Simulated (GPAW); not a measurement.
## How Be2C absorbs and reflects light

It takes space group Fm-3m (No. 225, cubic). The conventional cell has a = 4.330 Å, b = 4.330 Å, c = 4.330 Å, α = 90.00°, β = 90.00°, γ = 90.00°. C has 8 Be at 1.87 Å nearest. Be has 4 C at 1.87 Å nearest. Farther neighbours are not listed.

| Item | Value |
| --- | --- |
| method | DFT, LDA, plane-wave PAW (GPAW data sets), scalar-relativistic, RPA, optical limit (and 2 further levels or steps) |
| program | GPAW 26.7.0 |
| settings of one run | response mesh 16×16×16, line width 0.15 eV, local field cutoff 50 eV, cutoff 400 eV, RPA kernel |
| cost | 3 runs, 28 s in all on 1 thread of Arm Neoverse V1, shared host (the runs of this entry) |
| notes | The database entry behind the starting cell differs from later determinations by our own check (0.1 to 0.3 % short, probably kX units). Excitons and phonon-assisted transitions are missing; LDA gaps are as a rule too small, which pulls the onset down and ε∞ up. Distinct maxima of Im ε, read by a parabola through the highest points, lie at 7.41 eV (21) and 9.19 eV (9.8). |
| electronic dielectric constant ε∞, mean over x, y and z (by symmetry where fewer were run) (RPA) | 6.68 |
| main peak of Im epsilon, first axis | 7.41 eV |

At this level (LDA, RPA) Be2C has ε∞ = 6.68 and n = 2.60 at 1550 nm, and Im ε peaks at 7.4 eV. On the mesh the gap is 1.16 eV and the least direct gap 3.97 eV, so on this mesh the band edges lie at different points.

[Hosts, paths, dates, database ids (printed as entryN), source tags and the programs' standing remarks are cut or masked in the printed files.]
